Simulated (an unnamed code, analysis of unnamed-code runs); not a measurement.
## Where Mg_Al puts its levels in the gap of AlN (P6_3mc)

Aim: at which Fermi levels does Mg_Al in AlN (P6_3mc) change its charge? The model is a cell of 96 host atoms with 1 Al taken out and 1 Mg put in.

Program: the unnamed code. Level of theory: place-levels on r2SCAN runs: charge-transition levels and formation energies with image-charge correction and potential alignment at the atomic sites. Results are calculated unless marked as measured.

**1. The structure**

The cell holds 96 atoms: 47 Al, 48 N and 1 Mg. Its edges and angles: a = 10.762 Å, b = 10.762 Å, c = 9.957 Å, α = 90.0°, β = 90.0°, γ = 120.0°. It derives from AlN (space group P6_3mc). Nearest the centre at fractional (0.667, 0.667, 0.499): Mg77 at 0.00 Å, N82 at 1.89 Å, N84 at 1.89 Å, N83 at 1.89 Å, N92 at 1.90 Å, Al73 at 3.07 Å, Al85 at 3.07 Å, Al75 at 3.07 Å.

Screening for the image-charge correction: ε∞ = (4.50, 4.50, 4.73), ε0 = (8.21, 8.21, 9.77), from a response run on this crystal (DFPT, PBEsol) at that run's own cell.

The cell's shortest repeat is 10.0 Å.

**2. The runs of each charge state**

A transition level is the Fermi level at which two charge states cost the same, so each charge needs its own total energy, at its own relaxed structure.

Each atom starts 0.05 Å or so off its site in a random direction: a symmetric start keeps its symmetry, and would miss off-centre moves and Jahn–Teller distortions. Forces are taken at the zone centre alone. The cell holds 1 electron more than the neutral one, with a uniform background that keeps it neutral on the whole.

The sampling was tested on the host first: at the k-points planned (1x1x1 Gamma-centred) its energy lies 0.004 eV an atom from the dense-mesh value, under the bound of 0.02 eV set for this test; that bounds the host's error, not the defect's.

One state's input; the others differ in charge, spin, start and seed, and in occupations where the table says so.

qm1.relax_smeared/input.yaml reads:

```yaml
crystal:
  lattice:
    - [4.66011046, 2.69051603, 0.0]
    - [-4.66011046, 2.69051603, 0.0]
    - [0.0, 0.0, 4.97845463]
  atoms:
    - { symbol: Al, position: [0.0, 0.33333333, 0.49718242] }
    - { symbol: Al, position: [0.33333333, 0.0, 0.49718242] }
    - { symbol: Al, position: [0.66666667, 0.66666667, 0.49718242] }
    - { symbol: Al, position: [0.0, 0.66666667, 0.99718242] }
    - { symbol: Al, position: [0.33333333, 0.33333333, 0.99718242] }
    - { symbol: Al, position: [0.66666667, 0.0, 0.99718242] }
    - { symbol: "N", position: [0.0, 0.66666667, 0.37881758] }
    - { symbol: "N", position: [0.33333333, 0.33333333, 0.37881758] }
    - { symbol: "N", position: [0.66666667, 0.0, 0.37881758] }
    - { symbol: "N", position: [0.0, 0.33333333, 0.87881758] }
    - { symbol: "N", position: [0.33333333, 0.0, 0.87881758] }
    - { symbol: "N", position: [0.66666667, 0.66666667, 0.87881758] }
  supercell: [2, 2, 2]
  defects: [{ substitution: { at: 76, symbol: Mg } }]
total_charge: -1
basis:
  ecutwfc: 500
  xc_grid: 2
hamiltonian:
  xc: r2scan
kpoints:
  mp_grid: { grid: [1, 1, 1] }
scf:
  occupations: { method: fermi_dirac, width: 0.01 }
  max_iter: 80
output:
  forces: true
  charged_corrections: { epsilon: [4.5, 4.5, 4.73], static_epsilon: [8.21, 8.21, 9.77] }
relax:
  f_tol: 0.01
  max_steps: 80
  random_displacement: { amplitude: 0.05, seed: 2992 }
checkpoint:
  write: "../qm1.relax_smeared.run"
  compress: false
  write_wavefunctions: true
  write_every: 100000
```

Launch:

```console
dft run input.yaml --threads 4 --pin off --max-ram 8478MiB --backend cpu --events-out ev --progress --plain --runs-dir out
```

The run of this state that the levels use, under r2SCAN:

qm1.point/input.yaml reads:

```yaml
crystal:
  checkpoint: "../qm1.relax_smeared.run"
  host: checkpoint
total_charge: -1
basis:
  ecutwfc: 500
  xc_grid: 2
hamiltonian:
  xc: r2scan
kpoints:
  mp_grid: { grid: [1, 1, 1] }
scf:
  occupations: { method: fermi_dirac, width: 0.01 }
  max_iter: 80
output:
  forces: true
  eigenvalues: true
  charged_corrections:
    epsilon: [4.5, 4.5, 4.73]
    static_epsilon: [8.21, 8.21, 9.77]
    defect_position: [0.666667, 0.666667, 0.498591]
  eigenstates: { localisation: true }
  populations: true
  band_densities: [{ bands: [v1, v1] }, { bands: [c1, c1] }]
  write_density: true
  write_potential: true
  volumetric_format: npy
checkpoint:
  read: "../qm1.relax_smeared.run"
  write: "../qm1.point.run"
  compress: false
  write_wavefunctions: false
  write_every: 100000
```

Relaxations under r2SCAN at the zone centre alone; times on 4 threads of Intel Xeon Gold 6455B (Sapphire Rapids), shared host:

| charge | moment (μB) | occupations | outcome | steps | largest displacement against the far atoms (Å) | time |
| --- | --- | --- | --- | --- | --- | --- |
| 0 | 1 | fermi-dirac | converged | 7 | 0.15 | 1.7 min |
| −1 | 0 | fermi-dirac | converged | 5 | 0.14 | 30 s |

Single points under r2SCAN at the zone centre alone; times on 4 threads of Intel Xeon Gold 6455B (Sapphire Rapids), shared host:

| charge | moment (μB) | occupations | outcome | time |
| --- | --- | --- | --- | --- |
| 0 | 1 | fermi-dirac | converged | 21 s |
| −1 | 0 | fermi-dirac | converged | 8.3 s |

Distances (Å) from Mg77 to the nearest atoms after relaxation with r2SCAN:

| charge | moment (μB) | 1. | 2. | 3. | 4. | 5. | 6. |
| --- | --- | --- | --- | --- | --- | --- | --- |
| −1 | 0 | N 2.02 | N 2.02 | N 2.02 | N 2.05 | N 3.05 | Al 3.06 |
| 0 | 1 | N 2.01 | N 2.01 | N 2.01 | N 2.10 | N 3.01 | Al 3.03 |

**3. place-levels, r2SCAN**

A charged cell interacts with its images and the background, and its potential has another zero than the host's. place-levels removes the first by a point-charge model, screened by the static dielectric constant since the ions have relaxed around the charge, and the second by comparing potentials at atoms far from the defect.

The host is a run of the defect-free crystal in the same cutoffs, grids and k-points, so that basis and sampling errors cancel in part in the differences. Its band edges come from a run of the primitive cell that searches the zone for them. The host is run in a cell of 24 atoms on a matching mesh. Chemical potentials are energies per atom of Al (fcc) and Mg (hcp), run with the same functional and cutoff.

levels.point.yaml reads:

```yaml
host:
  run: host.point.run
  levels_from: { run: edges.point.run }
states: [q0_M1.point.run, qm1.point.run]
geometry_from:
  q0_M1.point.run: q0_M1.relax_smeared.run
  qm1.point.run: qm1.relax_smeared.run
  host.point.run: host.relax.run
chemical_potentials:
  Al:
    energy: -540.416008
    dataset: <sha256 of the dataset>
  Mg:
    energy: -1926.408907
    dataset: "<sha256 of the dataset>"
epsilon: [4.5, 4.5, 4.73]
static_epsilon: [8.21, 8.21, 9.77]
vertical:
  - { from: qm1.point.run, to: qm1.point_neutral.run }
```

Launch:

```console
dft place-levels levels.point.yaml -- --threads 4 --pin off --max-ram 8478MiB
```

Numbers of over 12 decimals in the logs are rounded to 6 here.

The program printed:

```text
[... repeated set-up lines and file paths are left out, and long positions are rounded to six places ...]
(0/-1) 0.381 eV above the valence edge, 4.499 eV under the conduction edge
formation energy of charge 0: +3.615 eV with the Fermi level at the valence edge
formation energy of charge -1: +3.996 eV with the Fermi level at the valence edge
vertical -1 to 0: no energy, since no alignment is typed
  the change from vertical[0].from (qm1.point.run) to vertical[0].to (qm1.point_neutral.run): by its potential at epsilon [4.5, 4.5, 4.73] it stands at 0.667 0.667 0.640, with an rms radius of about 5.0 Å (2.4 2.4 3.6 Å across the planes of the cell's [...]
  edges by r2scan of host.levels_from (edges.point.run), its mesh sampled to repeats of 29.87 Å (the valence edge -0.005 eV and the conduction edge -0.003 eV from those of the host's own run), gap 4.880 eV; the host is sampled to repeats of 9.96 Å
  the defect's cells are sampled to repeats of 9.96 Å, like sampling
  charge 0: +0.000 eV for its dipole among its images, +0.000 omitted
  charge -1: -45941.9695 eV with its correction of +0.227 eV, at epsilon [8.21, 8.21, 9.77], aligned at sites: +0.0091 eV, mean over 48 atomic sites at or beyond 4.98 Å from the defect at [0.6667, 0.6667, 0.4986], with +0.000000 for the charge's moments and [...]
  of states[0] (q0_M1.point.run): its only k-point is the zone centre, where a defect's energies can be off by tenths of an eV or more: see "From the zone centre to a mesh" in the quickstart; stability_check_not_made
  of states[1] (qm1.point.run): it parts from the run at its places by a charge that spreads by about 3.6 Å along one vector (1.7 Å or more is wide), by its potential at epsilon [4.5, 4.5, 4.73], taken for that of held ions (one typed too small widens it), [...]
  of vertical[0].from (qm1.point.run): its only k-point is the zone centre, where a defect's energies can be off by tenths of an eV or more: see "From the zone centre to a mesh" in the quickstart; [...]
  of vertical[0].to (qm1.point_neutral.run): its only k-point is the zone centre, where a defect's energies can be off by tenths of an eV or more: see "From the zone centre to a mesh" in the quickstart; stability_check_not_made
```

Wall time 0.19 s (4 threads of Intel Xeon Gold 6455B (Sapphire Rapids), shared host).

Levels between the charges placed, in eV above the valence top:

|  | gap (eV) | (0/−1) |
| --- | --- | --- |
| r2SCAN | 4.88 | 0.38 |

Corrections by state:

| charge | moment (μB) | image terms and alignment (eV) | band filling (eV) | ε used | over the lowest of its charge, as the program ranks them, band filling apart (eV) |
| --- | --- | --- | --- | --- | --- |
| 0 | 1.0 | 0.000 | - | - | 0.000 |
| −1 | 0.0 | 0.227 | - | principal values (8.21, 8.21, 9.77) | 0.000 |

The charged structures listed were also run neutral, and place-levels reads from each pair, by the potential or the spins, how wide the charge is by which they differ; that can be the carrier of either run.

| charge | rms radius (Å) | spread where it is widest against the cell (Å) | wide from (Å) | reading |
| --- | --- | --- | --- | --- |
| −1 | 5.0 | 3.62 | 1.72 | wide |

The neutral runs of these pairs need not share the spin of the lowest neutral state, and very wide values only mean spread over the cell.

From the program's caveats on the states, each cut to its opening words:

- charge 0 (1 μB), −1: its only k-point is the zone centre, where a defect's energies can be off by tenths of an eV or more
- charge 0 (1 μB): flagged: stability check not made
- charge −1: it parts from the run at its places by a charge that spreads by about 3.6 Å along one vector (1.7 Å or more is wide), by its potential at epsilon [4.5, 4.5, [...]

The host's formation energy from the elements is -1.629 eV per atom; it sets how far the chemical potentials can move.

Limit set by the element alone; other compounds of these elements are not counted. Chemical potentials from the elements' reference states: Al 0.00 eV, N -3.26 eV, Mg 0.00 eV. Formation energies (Al-rich), with the Fermi level at the valence top and at the conduction bottom (gap 4.88 eV):

| charge | at valence top (eV) | at conduction bottom (eV) | correction included (eV) |
| --- | --- | --- | --- |
| 0 | 3.61 | 3.61 | 0.00 |
| −1 | 4.00 | -0.88 | 0.23 |

Fermi level (eV), lowest formation energy (eV) and a bar from the least value:
```
     0.00       3.61 ##############################
     0.44       3.55 ##############################
     0.89       3.11 ###########################
     1.33       2.67 ########################
     1.77       2.22 #####################
     2.22       1.78 ##################
     2.66       1.33 ###############
     3.11       0.89 ############
     3.55       0.45 #########
     3.99       0.00 ######
     4.44      -0.44 ###
     4.88      -0.88
```

Limit set by the element alone; other compounds of these elements are not counted. Chemical potentials from the elements' reference states: N 0.00 eV, Al -3.26 eV, Mg 0.00 eV. Formation energy by charge state (N-rich; gap 4.88 eV):

| charge | at valence top (eV) | at conduction bottom (eV) | correction included (eV) |
| --- | --- | --- | --- |
| 0 | 0.36 | 0.36 | 0.00 |
| −1 | 0.74 | -4.14 | 0.23 |

(Fermi level (eV), lowest formation energy (eV)): (0.00, 0.36), (0.44, 0.30), (0.89, -0.15), (1.33, -0.59), (1.77, -1.03), (2.22, -1.48), (2.66, -1.92), (3.11, -2.37), (3.55, -2.81), (3.99, -3.25), (4.44, -3.70), (4.88, -4.14)

**4. What a wrong or other choice does**

In this try the input is made faulty on purpose, to show what that does.

Another version of the file is tried.

levels.try0.yaml is levels.point.yaml with these lines changed:

```diff
-  run: host.point.run
+  run: q0_M1.point.run
```

Launch:

```console
dft place-levels levels.try0.yaml -- --threads 4 --pin off --max-ram 8478MiB
```

The program printed:

```text
Error: geometry_from (host.point.run): no state or end of a change is of that run, nor, for geometry_from, the host
```

Wall time 0.01 s (4 threads of Intel Xeon Gold 6455B (Sapphire Rapids), shared host).

The change: a defect cell named as host.

The command refused this file.

**5. What a wrong or other choice does**

The levels are placed again with one choice changed, to see how much they rest on it.

levels.try1.yaml is levels.point.yaml with these lines changed:

```diff
-epsilon: [4.5, 4.5, 4.73]
-static_epsilon: [8.21, 8.21, 9.77]
+epsilon: 500.0
+static_epsilon: 500.0
```

Launch:

```console
dft place-levels levels.try1.yaml -- --threads 4 --pin off --max-ram 8478MiB
```

The program printed:

```text
(0/-1) 0.229 eV above the valence edge, 4.651 eV under the conduction edge
formation energy of charge 0: +3.615 eV with the Fermi level at the valence edge
formation energy of charge -1: +3.844 eV with the Fermi level at the valence edge
vertical -1 to 0: no energy, since no alignment is typed
[...]
[... the lines on each state left out ...]
```

The job ended after 0.19 s (4 threads of Intel Xeon Gold 6455B (Sapphire Rapids), shared host).

The change: a very large dielectric constant, which removes the point-charge term and changes the alignment.

Levels in eV above the valence top; the changed ones are not the defect's:

|  | gap (eV) | (0/−1) |
| --- | --- | --- |
| changed | 4.88 | 0.23 |
| as set up | 4.88 | 0.38 |

The largest shift is 0.15 eV.

**6. Summary of results**

| Item | Value |
| --- | --- |
| gap of the host | 4.88 eV (r2SCAN) |
| level (0/minus 1) | 0.38 eV above the valence top |
| lowest of the charges placed, just above the valence top (0.02 eV) | 0 |
| lowest of the charges placed, just below the conduction bottom (0.02 eV) | −1 |
| lowest formation energy at mid-gap of the charges run, Al-rich | 1.56 eV |
| lowest formation energy at mid-gap of the charges run, N-rich | -1.70 eV |

What this shows: Of the charges placed (−1 and 0), the lowest changes at 0.38 eV (0/−1) above the valence top, in a gap of 4.88 eV. Charges above 0 and below −1 were not placed, so these runs say nothing of levels that involve them. States placed: 0 at 1 μB; −1 at 0 μB. Other spin states or structures, where not listed, weren't placed. Mg is taken at its element; compounds, which aren't counted here, bound the chemical potentials and would shift these formation energies. What this leaves open: sampling at the zone centre alone can move energies of charged and open-shell states by tenths of an eV or more in cells of this size; r2SCAN makes the gap too small and tends to spread out bound carriers; where a gas molecule sets a chemical potential or the host's formation energy, its binding is uncorrected.

[Logs are printed without paths, hosts, clocks, repeated set-up lines and the standing remarks that a program may print on its own settings, such as how far it seeks lower states.]

[Hosts, paths, dates, database ids (printed as entryN), source tags and the programs' standing remarks are cut or masked in the printed files.]

[Where a table of states has a column of steps, it counts the stored structures, which are thinned; the runs took as many ionic steps or more.]

[A defect's name tells the site on which it was built; relaxed atoms can leave that site.]

[For some hosts the program warned that the k-mesh of the response run may be too coarse for force constants and the static dielectric constant; such warnings are not shown here.]
